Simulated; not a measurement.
# Monolayer Fe3Se4: surface electronic structure, part 4 of 4

Aim: the bands that angle-resolved photoemission would see on monolayer Fe3Se4, and the vacuum level.

DFT, LDA, plane-wave PAW, default files, scalar-relativistic.

So far, work function, upper face (eV): step 3 (relaxation) 5.57; step 4 (bands by layer) 5.57.

## 5. Core holes

System of this step: Fe3Se4. The cell holds 28 atoms: 16 Se and 12 Fe. Its edges and angles: a = 7.023 Å, b = 7.023 Å, c = 23.441 Å, α = 90.0°, β = 90.0°, γ = 120.0°. It derives from Fe3Se4. How the cell was made: sheets cut from a layered crystal; 1 sheet. Regions: L1, 4 atoms (4 Se); L2, 4 atoms (4 Fe); L3, 4 atoms (4 Se); mid, 4 atoms (4 Fe); rest, 12 atoms (8 Se and 4 Fe). Vacuum lies along c.

Core levels are what XPS measures. Each chosen atom gets a core hole in a self-consistent pass of its own, in a cell repeated 2×2×1 to part the hole from its images.

Contents of input.yaml:

```yaml
crystal:
  lattice:
    - [7.022895702, -6.0e-10, 0.0]
    - [-3.5114478505, 6.0820060863, 0.0]
    - [0.0, 0.0, 23.4405752589]
  atoms:
    - { symbol: Se, position: [0.1666666667, 0.3333333333, 0.6557759769] }
    - { symbol: Se, position: [0.1666666667, 0.8333333333, 0.6557759769] }
    - { symbol: Se, position: [0.6666666667, 0.3333333333, 0.6557759769] }
    - { symbol: Se, position: [0.6666666667, 0.8333333333, 0.6557759769] }
    - { symbol: Fe, position: [0.0, 0.0, 0.6034259006], spin: 3.0 }
    - { symbol: Fe, position: [0.0, 0.5, 0.6034259006], spin: 3.0 }
    - { symbol: Fe, position: [0.5, 0.0, 0.6034259006], spin: 3.0 }
    - { symbol: Fe, position: [0.5, 0.5, 0.6034259006], spin: 3.0 }
    - { symbol: Se, position: [0.3333333333, 0.1666666667, 0.5511896277] }
    - { symbol: Se, position: [0.3333333333, 0.6666666667, 0.5511896277] }
    - { symbol: Se, position: [0.8333333333, 0.1666666667, 0.5511896277] }
    - { symbol: Se, position: [0.8333333333, 0.6666666667, 0.5511896277] }
    - { symbol: Fe, position: [0.0, 0.0, 0.5], spin: 3.0 }
    - { symbol: Fe, position: [0.0, 0.5, 0.5], spin: 3.0 }
    - { symbol: Fe, position: [0.5, 0.0, 0.5], spin: 3.0 }
    - { symbol: Fe, position: [0.5, 0.5, 0.5], spin: 3.0 }
    - { symbol: Se, position: [0.1666666667, 0.3333333333, 0.4488103723] }
    - { symbol: Se, position: [0.1666666667, 0.8333333333, 0.4488103723] }
    - { symbol: Se, position: [0.6666666667, 0.3333333333, 0.4488103723] }
    - { symbol: Se, position: [0.6666666667, 0.8333333333, 0.4488103723] }
    - { symbol: Fe, position: [0.0, 0.0, 0.3965740994], spin: 3.0 }
    - { symbol: Fe, position: [0.0, 0.5, 0.3965740994], spin: 3.0 }
    - { symbol: Fe, position: [0.5, 0.0, 0.3965740994], spin: 3.0 }
    - { symbol: Fe, position: [0.5, 0.5, 0.3965740994], spin: 3.0 }
    - { symbol: Se, position: [0.3333333333, 0.1666666667, 0.3442240231] }
    - { symbol: Se, position: [0.3333333333, 0.6666666667, 0.3442240231] }
    - { symbol: Se, position: [0.8333333333, 0.1666666667, 0.3442240231] }
    - { symbol: Se, position: [0.8333333333, 0.6666666667, 0.3442240231] }
magnetization:
  spin_polarized: true
kpoints:
  mp_grid: { grid: [6, 6, 1] }
scf:
  occupations: { method: fermi_dirac, width: 0.05 }
  n_extra_bands: 8
hamiltonian:
  xc: lda
  pseudopotentials: { kind: paw }
output:
  forces: true
  write_potential: true
  volumetric_format: []
  core_levels: { shells: { Fe: "2p", Se: "3d" }, counted_from: fermi_level }
```

The run is started by

```bash
$ dft run input.yaml --threads 4 --pin off --max-ram 14336MiB --backend cpu --events-out ev --progress --plain --runs-dir out
```

Numbers of over 12 decimals in the logs are rounded to 6 here.

What it wrote:

```text
Error: inconsistent input (scf.n_extra_bands): n_bands = 232 cannot host the net starting moment |Σ_I m_I| = 36.0000 μB: with N_el = 448 the majority spin channel must hold (N_el + |M|)/2 = 242.0000 electrons at no more than one per band — at least 242 bands (232 bands cap the reachable moment at 2·n_bands − N_el = 16.0000 μB); raise scf.n_extra_bands until at least 242 bands are solved (omitted, it auto-derives to 291) or lower the seeds (crystal.atoms[].spin / magnetization.per_species / magnetization.initial_magnetization)
```

It took 0.11 s on 4 threads of Intel Xeon at 2.70GHz, shared host; peak memory 0.097 GiB.

The run ended with an error.

The program's message: “Error: inconsistent input (scf.n_extra_bands): n_bands = 232 cannot host the net starting moment |Σ_I m_I| = 36.0000 μB: with N_el = 448 the majority spin channel must hold (N_el + |M|)/2 = 242.0000 e …”

## 6. Density and potential on the grid

System of this step: Fe3Se4. The cell holds 7 atoms: 4 Se and 3 Fe. Its edges and angles: a = 3.511 Å, b = 3.511 Å, c = 23.441 Å, α = 90.0°, β = 90.0°, γ = 120.0°. It derives from Fe3Se4. How the cell was made: sheets cut from a layered crystal; 1 sheet. Regions: L1, 1 atom (1 Se); L2, 1 atom (1 Fe); L3, 1 atom (1 Se); mid, 1 atom (1 Fe); rest, 3 atoms (2 Se and 1 Fe). Vacuum lies along c.

The density, the localisation function and the potential are written on the grid, to look at the bonding.

Contents of input.yaml:

```yaml
crystal:
  lattice:
    - [3.511447851, -3.0e-10, 0.0]
    - [-1.7557239252, 3.0410030432, 0.0]
    - [0.0, 0.0, 23.4405752589]
  atoms:
    - { symbol: Se, position: [0.3333333333, 0.6666666667, 0.6557759769] }
    - { symbol: Fe, position: [0.0, 0.0, 0.6034259006], spin: 3.0 }
    - { symbol: Se, position: [0.6666666667, 0.3333333333, 0.5511896277] }
    - { symbol: Fe, position: [0.0, 0.0, 0.5], spin: 3.0 }
    - { symbol: Se, position: [0.3333333333, 0.6666666667, 0.4488103723] }
    - { symbol: Fe, position: [0.0, 0.0, 0.3965740994], spin: 3.0 }
    - { symbol: Se, position: [0.6666666667, 0.3333333333, 0.3442240231] }
magnetization:
  spin_polarized: true
kpoints:
  mp_grid: { grid: [12, 12, 1] }
scf:
  occupations: { method: fermi_dirac, width: 0.05 }
  n_extra_bands: 8
hamiltonian:
  xc: lda
  pseudopotentials: { kind: paw }
output:
  forces: true
  write_density: true
  write_potential: true
  elf: true
  volumetric_format: npy
```

What it wrote:

```text
[...]
Crystal: 7 atoms, lattice volume = 250.306 Å³
Basis set: ecut = 420 eV, 4861 PW (Γ)
Bands: 64, of which v1, the nominal top of the filled ones, is band 56 counted from 1 (55 counted from 0)
Symmetry: 12 space group operations
[...]
k-points: 19 of 144
[...]
Starting moments: Σ|m| = 9 μB on 3 of 7 sites
[...]
SCF iter  15: F=-34794.467739 eV  HF=-34794.467739 eV  |F-HF|=7.28e-12  |Δ(HF+E_count)|=   1.48e-9  Δρ=2.27e-7 (↑2.27e-7 ↓1.58e-7)  dr2=3.67e-10  dr2_m=9.50e-12  M=-0.000 μB ∫|m|=0.000 μB  ethr=3.34e-12  ⟨swp⟩=12.7  Hψ=18692  notcnv=0
SCF 1 converged in 15 iterations: F = -34794.467739 eV  dr2 = 3.67e-10
[...]
SCF converged after 15 iterations
Magnetization: -0.0000 μB (56.0000 up, 56.0000 down)
Absolute magnetization: 0.0000 μB (∫|ρ↑−ρ↓|, with the PAW one-centre terms)
[...]
Per-site moments (μB) at R_I (Å): [(6.625746764127677e-7, 0.977538), (-3.079612231114424e-6, 0.976969), (-4.336142293746361e-8, 0.971775), (-9.46959178557718e-7, 0.971775), (-4.3361423045805013e-8, 0.971775), (-3.079612230996885e-6, 0.976969), (6.625746764244031e-7, 0.977538)]
Free energy (F): -34794.467739 eV
[...]
Internal energy: -34794.429498 eV  (E = F + TS)
E sigma→0 (E₀):  -34794.448619 eV
Entropy (-TS):   -0.038240 eV (-5.463 meV/atom)
Fermi energy:    2.943312 eV
[...]
--- Forces (eV/Å), atoms counted from 1 ---
  atom   1  Se     0.00000000     0.00000000     0.13768603
  atom   2  Fe    -0.00000000    -0.00000000     0.09462142
  atom   3  Se     0.00000000     0.00000000     0.09746976
  atom   4  Fe     0.00000000     0.00000000     0.00000000
  atom   5  Se    -0.00000000    -0.00000000    -0.09746976
  atom   6  Fe     0.00000000     0.00000000    -0.09462142
  atom   7  Se    -0.00000000    -0.00000000    -0.13768603
  max |Σ_I F_I| component: 4.63e-18 eV/Å
--- Band table (eV; the first three rows and the last of 38) ---
  k-point 0 ↑: bands = [... 52 lower, 2.4656, 2.5070, 2.5070, 2.9388, 4.0483, 4.3111, 4.3111, 5.5558, ... 4 higher]
  k-point 1 ↑: bands = [... 52 lower, 2.4420, 2.5709, 2.6432, 3.2395, 3.9960, 4.0796, 4.2727, 5.1712, ... 4 higher]
  k-point 2 ↑: bands = [... 52 lower, 2.5851, 2.6362, 2.7489, 3.4157, 3.8977, 4.0574, 4.1365, 4.5331, ... 4 higher]
  k-point 18 ↓: bands = [... 52 lower, 2.4925, 2.5360, 2.5360, 2.9314, 2.9314, 3.1770, 3.1770, 4.1243, ... 4 higher]
```

The job ended after 20 s (4 threads; peak memory 1.1 GiB).

Valence density in the ca plane at fractional y = 0.000, with atoms of Fe within 0.2 Å of it. It is the smooth field of the valence electrons, not physical close to the nuclei.

Ten steps, logarithmic in the rise over the least value, from '0' (0 e/Å³) to '9' (28 e/Å³), each cell a mean:
```
00000000000000000000014897312588621369852000
00000000000000000000112453211344311235421100
00000000000000000001111111111111111111111110
00000000000000000001111111121111112111111110
00000000000000000001121111121111112111112211
00000000000000000001111111111111111111111110
00000000000000000000111222111222211122221100
00000000000000000000013675212467421257631100
00000000000000000000015898422699722379952000
```
Columns run along c (16.0 Å, from fractional 0.03 to 0.71 of the cell), rows up along a (3.5 Å). Atoms in or near the plane, at fractional coordinates: Fe at (0.60, 0.00), Fe at (0.50, 0.00), Fe at (0.40, 0.00).

ELF in the ca plane at fractional y = 0.000, with atoms of Fe within 0.2 Å of it. It is the smooth field of the valence electrons, not physical close to the nuclei.

Ten even steps from '0' (0.00) to '9' (0.84), each cell a mean:
```
00000000000000000001213786332488523258741210
00000000000000000013432342232233223224323432
00000000000000001356764222465322356422246765
00000000000000013578876324676532467642367787
00000000000000014688876324676532467642367888
00000000000000012467776323566422466632357776
00000000000000000134553222344222244322235553
00000000000000000012222564232356323246522221
00000000000000000001114897332599623369941110
```
Columns run along c (16.0 Å, from fractional 0.03 to 0.71 of the cell), rows up along a (3.5 Å). Atoms in or near the plane, at fractional coordinates: Fe at (0.60, 0.00), Fe at (0.50, 0.00), Fe at (0.40, 0.00).

Electrostatic potential energy in the ca plane at fractional y = 0.000, with atoms of Fe within 0.2 Å of it. With pseudopotentials it is smooth inside the atoms' cores, unlike the true potential.

Ten even steps from '0' (-49 eV) to '9' (9 eV), each cell a mean:
```
99999999999999999999984001587200168610038999
99999999999999999999997435788643588853478999
99999999999999999999988888888888888888888999
99999999999999999998888998878899887889988889
99999999999999999998778998877899877889988789
99999999999999999999888988888888888888988899
99999999999999999999998767888766788876688999
99999999999999999999985212687411378731158999
99999999999999999999983000486100168510027999
```
Columns run along c (16.0 Å, from fractional 0.03 to 0.71 of the cell; values clipped at the 3rd and 97th percentile), rows up along a (3.5 Å). Atoms in or near the plane, at fractional coordinates: Fe at (0.60, 0.00), Fe at (0.50, 0.00), Fe at (0.40, 0.00).

## 7. Outcome

| Quantity | Value |
| --- | --- |
| work function | 5.57 eV |
| Fe 3d centre of the filled part above −10 eV, from the plotted curve, middle | -2.09 eV |

The Fermi level of monolayer Fe3Se4 lies 5.57 eV below the vacuum. At 21.2 eV the valence spectrum has its highest listed peaks within 10.8 eV at 0.3 eV (Se 4p), 2.5 eV (Se 4p), 3.4 eV (Se 4p), 5.1 eV (Se 4p) and 6.9 eV (Se 4p). At 1486.7 eV the valence spectrum has its highest listed peaks within 13 eV at 0.4 eV (Fe 3d), 2.5 eV (Se 4p), 3.4 eV (Se 4p), 5.1 eV (Se 4p) and 12.8 eV (Se 4s). The shell named is the one with most of the intensity, cross sections included, not always the one with most states there. In the main run, from 1486.7 eV towards hard X-rays the Se 4s share grows by 28 points, as its cross section falls more slowly with photon energy than those of the shells it gains on. The structure comes from a computed Materials Project entry, not from a measurement. The in-plane lattice is the parent's, not this functional's own. Small or evenly spaced maxima in the DOS and spectra can be ripples of the k-mesh.

[Logs are printed without paths, hosts, clocks, repeated set-up lines and the standing remarks that a program may print on its own settings, such as how far it seeks lower states.]

[Hosts, paths, dates, database ids (printed as entryN), source tags and the programs' standing remarks are cut or masked in the printed files.]

[Maps of the electrostatic potential energy from the program leave out the sawtooth potential of an applied field or a dipole correction, so their vacuum need not be flat; work functions include it.]
